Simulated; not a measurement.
**F_N (−1) in a 72-atom cell of AlN (P6_3mc)**

One charge state (−1) of a substitutional impurity in AlN (P6_3mc), run in a cell of 72 host atoms with 1 N taken out and 1 F put in.

Main program and level: unnamed code; plane-wave PAW DFT, r2SCAN; relaxation and single points of a defect supercell at fixed charge in a uniform background.

## Step 1: Set-up

The cell holds 72 atoms: 36 Al, 35 N and 1 F. Cell: a = 9.320 Å, b = 9.320 Å, c = 9.956 Å, α = 90.0°, β = 90.0°, γ = 120.0°. It derives from AlN (space group P6_3mc). Nearest the centre at fractional (0.556, 0.444, 0.440): F35 at 0.00 Å, Al26 at 1.89 Å, Al58 at 1.89 Å, Al34 at 1.89 Å, Al33 at 1.90 Å, N28 at 3.07 Å, N32 at 3.07 Å, N60 at 3.07 Å. The cell carries charge −1.

Structure file:

```xyz
72
Lattice="9.3196 0.0000 0.0000 -4.6598 8.0710 0.0000 0.0000 0.0000 9.9565" Properties=species:S:1:pos:R:3 pbc="T T T"
Al    1.5533    0.8968    2.4852
Al    0.0000    1.7936    4.9743
N     1.5533    0.8968    4.3848
N     0.0000    1.7936    1.8957
Al    1.5533    0.8968    7.4634
Al    0.0000    1.7936    9.9525
N     1.5533    0.8968    9.3631
N     0.0000    1.7936    6.8739
Al    0.0000    3.5871    2.4852
Al   -1.5533    4.4839    4.9743
N     0.0000    3.5871    4.3848
N    -1.5533    4.4839    1.8957
Al    0.0000    3.5871    7.4634
Al   -1.5533    4.4839    9.9525
N     0.0000    3.5871    9.3631
N    -1.5533    4.4839    6.8739
Al   -1.5533    6.2774    2.4852
Al   -3.1065    7.1742    4.9743
N    -1.5533    6.2774    4.3848
N    -3.1065    7.1742    1.8957
Al   -1.5533    6.2774    7.4634
Al   -3.1065    7.1742    9.9525
N    -1.5533    6.2774    9.3631
N    -3.1065    7.1742    6.8739
Al    4.6598    0.8968    2.4852
Al    3.1065    1.7936    4.9743
N     4.6598    0.8968    4.3848
N     3.1065    1.7936    1.8957
Al    4.6598    0.8968    7.4634
Al    3.1065    1.7936    9.9525
N     4.6598    0.8968    9.3631
N     3.1065    1.7936    6.8739
Al    3.1065    3.5871    2.4852
Al    1.5533    4.4839    4.9743
F     3.1065    3.5871    4.3848
N     1.5533    4.4839    1.8957
Al    3.1065    3.5871    7.4634
Al    1.5533    4.4839    9.9525
N     3.1065    3.5871    9.3631
N     1.5533    4.4839    6.8739
Al    1.5533    6.2774    2.4852
Al    0.0000    7.1742    4.9743
N     1.5533    6.2774    4.3848
N     0.0000    7.1742    1.8957
Al    1.5533    6.2774    7.4634
Al    0.0000    7.1742    9.9525
N     1.5533    6.2774    9.3631
N     0.0000    7.1742    6.8739
Al    7.7663    0.8968    2.4852
Al    6.2130    1.7936    4.9743
N     7.7663    0.8968    4.3848
N     6.2130    1.7936    1.8957
Al    7.7663    0.8968    7.4634
Al    6.2130    1.7936    9.9525
N     7.7663    0.8968    9.3631
N     6.2130    1.7936    6.8739
Al    6.2130    3.5871    2.4852
Al    4.6598    4.4839    4.9743
N     6.2130    3.5871    4.3848
N     4.6598    4.4839    1.8957
Al    6.2130    3.5871    7.4634
Al    4.6598    4.4839    9.9525
N     6.2130    3.5871    9.3631
N     4.6598    4.4839    6.8739
Al    4.6598    6.2774    2.4852
Al    3.1065    7.1742    4.9743
N     4.6598    6.2774    4.3848
N     3.1065    7.1742    1.8957
Al    4.6598    6.2774    7.4634
Al    3.1065    7.1742    9.9525
N     4.6598    6.2774    9.3631
N     3.1065    7.1742    6.8739
```

Screening for the image-charge correction: ε∞ = (4.49, 4.49, 4.72), ε0 = (8.15, 8.15, 9.65), computed on the host (DFPT, PBEsol, on the r2SCAN cell), and a cell off the functional's own equilibrium shifts the ionic part.

The cell's shortest repeat is 9.3 Å.

The total moment is held at 1 μB.

## Step 2: Relaxation, r2SCAN

Each atom starts 0.05 Å or so off its site in a random direction: a symmetric start keeps its symmetry, and would miss off-centre moves and Jahn–Teller distortions. Forces are taken at one point at (¼, ¼, ¼). The cell holds 1 electron more than the neutral one, with a uniform background that keeps it neutral on the whole. The electron count is odd, so at least one spin is unpaired; this run locks the moment at 1 μB.

Contents of qm1_M1.relax/input.yaml:

```yaml
crystal:
  lattice:
    - [9.31956554, 9.0e-08, 0.0]
    - [-4.65978284, 8.07098046, 0.0]
    - [0.0, 0.0, 9.95647772]
  atoms:
    - { symbol: Al, position: [0.22222222, 0.11111111, 0.24960167] }
    - { symbol: Al, position: [0.11111111, 0.22222222, 0.49960167] }
    - { symbol: "N", position: [0.22222222, 0.11111111, 0.44039833] }
    - { symbol: "N", position: [0.11111111, 0.22222222, 0.19039833] }
    - { symbol: Al, position: [0.22222222, 0.11111111, 0.74960167] }
    - { symbol: Al, position: [0.11111111, 0.22222222, 0.99960167] }
    - { symbol: "N", position: [0.22222222, 0.11111111, 0.94039833] }
    - { symbol: "N", position: [0.11111111, 0.22222222, 0.69039833] }
    - { symbol: Al, position: [0.22222222, 0.44444444, 0.24960167] }
    - { symbol: Al, position: [0.11111111, 0.55555556, 0.49960167] }
    - { symbol: "N", position: [0.22222222, 0.44444444, 0.44039833] }
    - { symbol: "N", position: [0.11111111, 0.55555556, 0.19039833] }
    - { symbol: Al, position: [0.22222222, 0.44444444, 0.74960167] }
    - { symbol: Al, position: [0.11111111, 0.55555556, 0.99960167] }
    - { symbol: "N", position: [0.22222222, 0.44444444, 0.94039833] }
    - { symbol: "N", position: [0.11111111, 0.55555556, 0.69039833] }
    - { symbol: Al, position: [0.22222222, 0.77777778, 0.24960167] }
    - { symbol: Al, position: [0.11111111, 0.88888889, 0.49960167] }
    - { symbol: "N", position: [0.22222222, 0.77777778, 0.44039833] }
    - { symbol: "N", position: [0.11111111, 0.88888889, 0.19039833] }
    - { symbol: Al, position: [0.22222222, 0.77777778, 0.74960167] }
    - { symbol: Al, position: [0.11111111, 0.88888889, 0.99960167] }
    - { symbol: "N", position: [0.22222222, 0.77777778, 0.94039833] }
    - { symbol: "N", position: [0.11111111, 0.88888889, 0.69039833] }
    - { symbol: Al, position: [0.55555556, 0.11111111, 0.24960167] }
    - { symbol: Al, position: [0.44444444, 0.22222222, 0.49960167] }
    - { symbol: "N", position: [0.55555556, 0.11111111, 0.44039833] }
    - { symbol: "N", position: [0.44444444, 0.22222222, 0.19039833] }
    - { symbol: Al, position: [0.55555556, 0.11111111, 0.74960167] }
    - { symbol: Al, position: [0.44444444, 0.22222222, 0.99960167] }
    - { symbol: "N", position: [0.55555556, 0.11111111, 0.94039833] }
    - { symbol: "N", position: [0.44444444, 0.22222222, 0.69039833] }
    - { symbol: Al, position: [0.55555556, 0.44444444, 0.24960167] }
    - { symbol: Al, position: [0.44444444, 0.55555556, 0.49960167] }
    - { symbol: F, position: [0.55555556, 0.44444444, 0.44039833] }
    - { symbol: "N", position: [0.44444444, 0.55555556, 0.19039833] }
    - { symbol: Al, position: [0.55555556, 0.44444444, 0.74960167] }
    - { symbol: Al, position: [0.44444444, 0.55555556, 0.99960167] }
    - { symbol: "N", position: [0.55555556, 0.44444444, 0.94039833] }
    - { symbol: "N", position: [0.44444444, 0.55555556, 0.69039833] }
    - { symbol: Al, position: [0.55555556, 0.77777778, 0.24960167] }
    - { symbol: Al, position: [0.44444444, 0.88888889, 0.49960167] }
    - { symbol: "N", position: [0.55555556, 0.77777778, 0.44039833] }
    - { symbol: "N", position: [0.44444444, 0.88888889, 0.19039833] }
    - { symbol: Al, position: [0.55555556, 0.77777778, 0.74960167] }
    - { symbol: Al, position: [0.44444444, 0.88888889, 0.99960167] }
    - { symbol: "N", position: [0.55555556, 0.77777778, 0.94039833] }
    - { symbol: "N", position: [0.44444444, 0.88888889, 0.69039833] }
    - { symbol: Al, position: [0.88888889, 0.11111111, 0.24960167] }
    - { symbol: Al, position: [0.77777778, 0.22222222, 0.49960167] }
    - { symbol: "N", position: [0.88888889, 0.11111111, 0.44039833] }
    - { symbol: "N", position: [0.77777778, 0.22222222, 0.19039833] }
    - { symbol: Al, position: [0.88888889, 0.11111111, 0.74960167] }
    - { symbol: Al, position: [0.77777778, 0.22222222, 0.99960167] }
    - { symbol: "N", position: [0.88888889, 0.11111111, 0.94039833] }
    - { symbol: "N", position: [0.77777778, 0.22222222, 0.69039833] }
    - { symbol: Al, position: [0.88888889, 0.44444444, 0.24960167] }
    - { symbol: Al, position: [0.77777778, 0.55555556, 0.49960167] }
    - { symbol: "N", position: [0.88888889, 0.44444444, 0.44039833] }
    - { symbol: "N", position: [0.77777778, 0.55555556, 0.19039833] }
    - { symbol: Al, position: [0.88888889, 0.44444444, 0.74960167] }
    - { symbol: Al, position: [0.77777778, 0.55555556, 0.99960167] }
    - { symbol: "N", position: [0.88888889, 0.44444444, 0.94039833] }
    - { symbol: "N", position: [0.77777778, 0.55555556, 0.69039833] }
    - { symbol: Al, position: [0.88888889, 0.77777778, 0.24960167] }
    - { symbol: Al, position: [0.77777778, 0.88888889, 0.49960167] }
    - { symbol: "N", position: [0.88888889, 0.77777778, 0.44039833] }
    - { symbol: "N", position: [0.77777778, 0.88888889, 0.19039833] }
    - { symbol: Al, position: [0.88888889, 0.77777778, 0.74960167] }
    - { symbol: Al, position: [0.77777778, 0.88888889, 0.99960167] }
    - { symbol: "N", position: [0.88888889, 0.77777778, 0.94039833] }
    - { symbol: "N", position: [0.77777778, 0.88888889, 0.69039833] }
  host:
    repeats: [3, 3, 2]
    atoms:
      - { symbol: Al, position: [0.66666667, 0.33333333, 0.49920333] }
      - { symbol: Al, position: [0.33333333, 0.66666667, 0.99920333] }
      - { symbol: "N", position: [0.66666667, 0.33333333, 0.88079667] }
      - { symbol: "N", position: [0.33333333, 0.66666667, 0.38079667] }
total_charge: -1
basis:
  ecutwfc: 500
  xc_grid: 2
hamiltonian:
  xc: r2scan
  pseudopotentials: { kind: paw, paw: { folder: soft_1 } }
kpoints:
  mp_grid: { grid: [1, 1, 1], shift: [0.25, 0.25, 0.25] }
magnetization:
  spin_polarized: true
  initial_magnetization: 1
  spin_locking: { lock_magnetization: hard }
scf:
  occupations: { method: fixed }
  max_iter: 80
output:
  forces: true
  charged_corrections:
    epsilon: [4.49, 4.49, 4.72]
    static_epsilon: [8.15, 8.15, 9.65]
    defect_position: [0.555556, 0.444444, 0.440398]
relax:
  f_tol: 0.02
  max_steps: 80
  random_displacement: { amplitude: 0.05, seed: 2813 }
checkpoint:
  write: "../qm1_M1.relax.run"
  compress: false
  write_wavefunctions: true
  write_every: 100000
```

Launch:

```
$ dft run input.yaml --threads 4 --pin off --max-ram 7536MiB --backend cpu --events-out ev --progress --plain --runs-dir out
```

Numbers of over 12 decimals in the logs are rounded to 6 here.

The program printed:

```text
[... repeated set-up lines and file paths are left out, and long positions are rounded to six places ...]
Warning: This run holds its total moment fixed (magnetization.spin_locking.lock_magnetization: hard) and mixes its density by anderson or broyden (scf.mixing.algorithm, typed or taken by auto). [...]
Engine: dft, aarch64-unknown-linux-gnu
Pseudopotentials: kind: paw
Pseudopotential: Al, paw, valence charge 3, recommended cutoff 500 eV (meta_gga), soft_1/Al.paw
Pseudopotential: N, paw, valence charge 5, recommended cutoff 500 eV (meta_gga), soft_1/N.paw
Pseudopotential: F, paw, valence charge 7, recommended cutoff 500 eV (meta_gga), soft_1/F.paw
Functional definition: r2SCAN
  parameter k0 = 0.174
  parameter k1 = 0.065
  parameter a1 = 4.9479
  exchange = r2scan_x(k0 = k0, k1 = k1, a1 = a1)
  correlation = r2scan_c
Crystal: 72 atoms, lattice volume = 748.907 Å³
Basis set: ecut = 500 eV, 18913 PW (Γ), exchange–correlation on 144×144×150 points (8 copies of the dense FFT grid, shifted against one another)
Bands: 218, of which v1, the nominal top of the filled ones, is band 146 counted from 1 (145 counted from 0)
Symmetry: 1 space group operations
k-points: 1
Non-local potential: Al, projectors of the file, l = 0: 2, l = 1: 2, l = 2: 1
Non-local potential: N, projectors of the file, l = 0: 2, l = 1: 2, l = 2: 1
Non-local potential: F, projectors of the file, l = 0: 2, l = 1: 2, l = 2: 1
PAW form: soft (Blöchl's): semilocal exchange-correlation on the pseudo side does not see the compensation charge
PAW frozen core: Al, regenerated for the run's functional (the file was generated under x = pbe(κ = 0.804, μ = 0.219515), c = pbe(β = 0.066725))
PAW frozen core: N, regenerated for the run's functional (the file was generated under x = pbe(κ = 0.804, μ = 0.219515), c = pbe(β = 0.066725))
PAW frozen core: F, regenerated for the run's functional (the file was generated under x = pbe(κ = 0.804, μ = 0.219515), c = pbe(β = 0.066725))
PAW one-centre angular grid: Al, 302 points (default); XC on 160 Gauss nodes
PAW one-centre angular grid: N, 302 points (default); XC on 160 Gauss nodes
PAW one-centre angular grid: F, 302 points (default); XC on 160 Gauss nodes
Initial density: superposition of atomic densities (chi_scale 0.1, normalization cell, long waves kept (reshape's long-wave potential 0.51 eV rms))
Starting moments: Σ|m| = 1 μB on 72 of 72 sites
Initial wavefunctions: pseudopotential atomic-orbital guess
Functional: x = r2scan, c = r2scan; τ floored in thin density (d = 2e-4 eV/Å³)
SCF iter   1: F=—  HF=-33880.625395 eV  |F-HF|=—  |Δ(HF+E_count)|=         —  Δρ=7.56e-2 (↑7.56e-2 ↓7.56e-2)  dr2=2.38e2  dr2_τ=5.17e0  dr2_m=1.02e-2  M=1.000 μB ∫|m|=1.002 μB  β_m=1.20  ethr=3.10e-3  ⟨swp⟩=5.0  Hψ=1494  notcnv=0  defer=138
preconditioner: auto → Resta (q_TF=auto, 2.331 Å⁻¹)  ε∞=3.3  [insulator: Δε(μ)=0.102 eV  Ē_g=15.245 eV  n_scr=156 (ndim 8)  ℏωp=23.1 eV  f_vac=0.000  ε∞_Penn≈3.3]
spin=Collinear: Resta preconditioning applied to the charge; magnetization (m = ρ↑ − ρ↓) channel mixes plain (no charge-response kernel on spin).
SCF iter   2: F=—  HF=-33834.488539 eV  |F-HF|=—  |Δ(HF+E_count)|=    4.61e1  Δρ=3.46e-2 (↑3.43e-2 ↓3.46e-2)  dr2=5.06e1  dr2_τ=4.75e-1  dr2_m=9.10e-3  M=1.000 μB ∫|m|=1.065 μB  β_m=1.20  ethr=3.10e-3  ⟨swp⟩=4.0  Hψ=1001  notcnv=0  defer=134  κ⁻¹=1.0e0(r=1)
SCF iter   3: F=—  HF=-33828.318452 eV  |F-HF|=—  |Δ(HF+E_count)|=    6.17e0  Δρ=1.90e-2 (↑1.90e-2 ↓1.89e-2)  dr2=8.21e0  dr2_τ=8.24e-2  dr2_m=5.80e-3  M=1.000 μB ∫|m|=1.115 μB  β_m=1.20  ethr=3.10e-3  ⟨swp⟩=4.0  Hψ=768  notcnv=0  defer=139  κ⁻¹=6.2e-2(r=2)
SCF iter   4: F=—  HF=-33828.779729 eV  |F-HF|=—  |Δ(HF+E_count)|=   4.61e-1  Δρ=1.25e-2 (↑1.25e-2 ↓1.22e-2)  dr2=2.51e0  dr2_τ=3.39e-2  dr2_m=8.52e-3  M=1.000 μB ∫|m|=1.174 μB  β_m=1.20  ethr=2.82e-3  ⟨swp⟩=4.5  Hψ=765  notcnv=0  defer=138  κ⁻¹=5.6e-3(r=3)
SCF iter   5: F=—  HF=-33828.946260 eV  |F-HF|=—  |Δ(HF+E_count)|=   1.67e-1  Δρ=3.74e-3 (↑3.62e-3 ↓3.74e-3)  dr2=4.05e-1  dr2_τ=3.90e-3  dr2_m=6.89e-3  M=1.000 μB ∫|m|=1.468 μB  β_m=1.20  ethr=8.63e-4  ⟨swp⟩=4.5  Hψ=624  notcnv=0  defer=140  κ⁻¹=9.3e-4(r=4)
SCF iter   6: F=—  HF=-33829.022178 eV  |F-HF|=—  |Δ(HF+E_count)|=   7.59e-2  Δρ=2.03e-3 (↑2.03e-3 ↓1.66e-3)  dr2=1.81e-1  dr2_τ=6.53e-4  dr2_m=4.01e-3  M=1.000 μB ∫|m|=1.578 μB  β_m=1.20  ethr=1.39e-4  ⟨swp⟩=4.0  Hψ=728  notcnv=0  defer=141  κ⁻¹=5.9e-4(r=5)
SCF iter   7: F=—  HF=-33829.029318 eV  |F-HF|=—  |Δ(HF+E_count)|=   7.14e-3  Δρ=1.59e-3 (↑1.59e-3 ↓1.28e-3)  dr2=1.38e-1  dr2_τ=3.16e-4  dr2_m=8.20e-4  M=1.000 μB ∫|m|=1.556 μB  β_m=1.20  ethr=6.22e-5  ⟨swp⟩=4.0  Hψ=531  notcnv=0  defer=141  κ⁻¹=7.2e-5(r=6)
SCF iter   8: F=—  HF=-33829.005246 eV  |F-HF|=—  |Δ(HF+E_count)|=   2.41e-2  Δρ=8.34e-4 (↑7.50e-4 ↓8.34e-4)  dr2=1.48e-2  dr2_τ=1.76e-4  dr2_m=1.87e-3  M=1.000 μB ∫|m|=1.465 μB  β_m=1.20  ethr=4.74e-5  ⟨swp⟩=4.5  Hψ=541  notcnv=0  defer=141  κ⁻¹=4.0e-5(r=7)
SCF iter   9: F=—  HF=-33829.015440 eV  |F-HF|=—  |Δ(HF+E_count)|=   1.02e-2  Δρ=7.14e-4 (↑7.14e-4 ↓3.85e-4)  dr2=1.85e-2  dr2_τ=5.48e-5  dr2_m=9.72e-4  M=1.000 μB ∫|m|=1.493 μB  β_m=1.20  ethr=5.09e-6  ⟨swp⟩=5.0  Hψ=576  notcnv=0  defer=141  κ⁻¹=2.6e-5(r=8)
[...]
relax step  17: F+E_penalty+E_count = -33834.83390753 eV  Δ(F+E_penalty+E_count) = -2.890e-4 eV  max|allowed force component| = 1.912e-2 eV/Å  Δτ_max = 0.0074 Å  (8 SCF iters, accepted)
NSCF: frozen V_eff on 1 k-points
the band table was solved once a step of the walk had ended and its energy, with any forces and stress, was formed, with the checks that follow a solve (2392 applications of the Hamiltonian). They found nothing against the state; [...]
iter 1 solved again at ethr=3.10e-12 eV; its pass at ethr=3.10e-3 eV (dr2=9.01e-9 eV) is discarded
SCF iter   1: F=—  HF=-33834.833908 eV  |F-HF|=—  |Δ(HF+E_count)|=         —  Δρ=8.38e-7 (↑8.38e-7 ↓8.25e-7)  dr2=8.98e-9  dr2_τ=2.59e-10  dr2_m=7.29e-11  M=1.000 μB ∫|m|=1.212 μB  β_m=1.20  ethr=3.10e-12  ⟨swp⟩=1.0  Hψ=1212  notcnv=0
SCF iter   2: F=-33834.833908 eV  HF=-33834.833908 eV  |F-HF|=2.24e-9  |Δ(HF+E_count)|=   1.99e-9  Δρ=6.08e-7 (↑6.01e-7 ↓6.08e-7)  dr2=4.88e-9  dr2_τ=1.17e-10  dr2_m=5.15e-12  M=1.000 μB ∫|m|=1.212 μB  ethr=3.09e-12  ⟨swp⟩=2.0  Hψ=735  notcnv=0
SCF 18 converged in 2 iterations: F = -33834.833908 eV  dr2 = 4.88e-9
NSCF: frozen V_eff on 1 k-points
the band table was solved once a step of the walk had ended and its energy, with any forces and stress, was formed, with the checks that follow a solve (1572 applications of the Hamiltonian). They found nothing against the state; [...]
SCF converged after 2 iterations
Stability not checked: this state was not tested for a lower state beside it, because the mixer in use, unlike msr1, does not test its closes by its own steps (another_mixer; see scf.mixing.algorithm and scf.lower_state_search)
Magnetization: 1.0000 μB (146.0000 up, 145.0000 down)
Absolute magnetization: 1.2196 μB (∫|ρ↑−ρ↓|, with the PAW one-centre terms)
Spin contamination: 0.0238 ħ² per cell (⟨S²⟩ above its minimum at these occupations)
Per-site moments (μB) at R_I (Å): [(5.669686887137924e-5, 0.783765), (4.172433783406817e-5, 0.783586), (-0.00229805, 0.777582), [... 69 left out ...]
Free energy (F): -33834.833908 eV
Harris-Foulkes:  -33834.833908 eV  (|F-HF|=2.24e-9)
Internal energy: -33834.833908 eV  (E = F + TS)
E sigma→0 (E₀):  -33834.833908 eV
Fermi energy:    11.005073 (↑ 11.005073, ↓ 9.100610) eV
--- Per-component energies (eV) ---
  E_band       = 387.666871
  E_kinetic    = 5770.067571
  E_local      = -8101.205562  (includes V_loc(G=0)·N_el)
  E_nonlocal   = 1626.210704
  E_hartree    = 3046.772983
  E_xc         = -3494.918248
  E_vxc        = -4288.024652  (∫ρ·V_xc dr)
  E_paw        = -21858.813840  (= ΣΔE_a)
  E_vpaw       = -943.298325  (= ΣTr[D̂ρ^β])
  E_aug_tail   = 0.000635  (compensation charges beyond the density's cutoff)
  E_vtau       = 230.370680  (kinetic-family band-sum trace: ∫τ·v_τ [+ j·A + Jᵃ·Aᵃ] dr)
  E_ewald      = -10819.718100
  E_core_change = -3.230051  (= ΣΔE_core)
  E_smearing   = -0.000000  (= −TS)
  E_closure    = 0.000000  (closes the sum)
  E_deformation_potential = -17.215501  (in the stress; not in F)
  Σ components = -33834.833908   (vs F -33834.833908, Δ=0.00e0)
--- Forces (eV/Å), atoms counted from 1 ---
  atom   1  Al     0.00275469     0.00237481    -0.00328338
  atom   2  Al    -0.00145841    -0.00036985     0.00270500
  [... 23 atoms left out ...]
  atom  26  Al     0.00917687     0.00471577    -0.00079004
  [... 1 atom left out ...]
  atom  28  N      0.00217614    -0.00480783     0.00002697
  [... 3 atoms left out ...]
  atom  32  N     -0.00317059     0.00224467     0.00538965
  atom  33  Al    -0.00067595     0.00229096    -0.01981622
  atom  34  Al     0.00896081     0.00870530     0.00012261
  atom  35  F     -0.00546156     0.00112334     0.01818596
  [... 4 atoms left out ...]
  atom  40  N     -0.00021520    -0.00364893     0.00125879
  [... 17 atoms left out ...]
  atom  58  Al    -0.01773185    -0.01001325    -0.00923490
  [... 1 atom left out ...]
  atom  60  N      0.00119771     0.00092372     0.00326239
  [... 3 atoms left out ...]
  atom  64  N     -0.00018863    -0.00228198     0.00310703
  [... 8 atoms left out ...]
  max |Σ_I F_I| component: 4.98e-2 eV/Å
--- Charged-cell corrections in eV (Makov–Payne, q = -1.000 e, ε = [8.150, 8.150, 9.650]) ---
  F (periodic)     = -33834.833908  (uncorrected; the corrections below are reported, never added to it)
  E_corr1          = +0.262777  (monopole, q²α_M/2ε̄L, of the cell on which ε is isotropic)
  F Makov-Payne    = -33834.571130  (F + E_corr1; no measured alignment; for a localised charge, not one spread in a band: unchecked)
  no potential alignment in this run, which stands beside a crystal: run the host's input off dft write-host-input, and read the two finished runs by dft place-levels (neither reads a slab, a wire or a sheet, whose cell leaves a vacuum)
--- Band table (eV) ---
  k-point 0 ↑: bands = ["-18.8951", "-8.7896", "-8.4896", "-8.4636", [... 210 left out ...] "17.8343", "17.9334", "18.1734", "18.3178"]
  k-point 0 ↓: bands = ["-18.8663", "-8.7833", "-8.4826", "-8.4580", [... 210 left out ...] "17.8525", "17.9643", "18.2388", "18.3594"]
--- Relaxed structure (17 steps of the walk, 14 accepted, 0 SCFs on fresh bases) ---
  F+E_penalty+E_count = -33834.83390753 eV   max|allowed force component| = 1.912e-2 eV/Å
  atoms:
    - { symbol: Al, position: [0.226143, 0.111548, 0.253188] }
    - { symbol: Al, position: [0.115510, 0.224233, 0.500071] }
    [... 23 atoms left out ...]
    - { symbol: Al, position: [0.460793, 0.232388, 0.508811] }
    [... 1 atom left out ...]
    - { symbol: N, position: [0.442453, 0.212755, 0.177941] }
    [... 3 atoms left out ...]
    - { symbol: N, position: [0.441137, 0.215010, 0.701831] }
    - { symbol: Al, position: [0.547266, 0.440519, 0.204379] }
    - { symbol: Al, position: [0.465401, 0.562279, 0.506561] }
    - { symbol: F, position: [0.459754, 0.397787, 0.367039] }
    [... 4 atoms left out ...]
    - { symbol: N, position: [0.442259, 0.556458, 0.699602] }
    [... 17 atoms left out ...]
    - { symbol: Al, position: [0.758918, 0.549092, 0.513908] }
    [... 1 atom left out ...]
    - { symbol: N, position: [0.776145, 0.554559, 0.188091] }
    [... 3 atoms left out ...]
    - { symbol: N, position: [0.786481, 0.559279, 0.705939] }
    [... 8 atoms left out ...]
```

The job ended after 9.5 min (4 threads of Arm Neoverse V1, shared host; peak memory 2.7 GiB; 37 min of CPU time).

(Part 1 of 2 ends here.)

[Logs are printed without paths, hosts, clocks, repeated set-up lines and the standing remarks that a program may print on its own settings, such as how far it seeks lower states.]

[Hosts, paths, dates, database ids (printed as entryN), source tags and the programs' standing remarks are cut or masked in the printed files.]

[A defect's name tells the site on which it was built; relaxed atoms can leave that site.]

[For some hosts the program warned that the k-mesh of the response run may be too coarse for force constants and the static dielectric constant; such warnings are not shown here.]
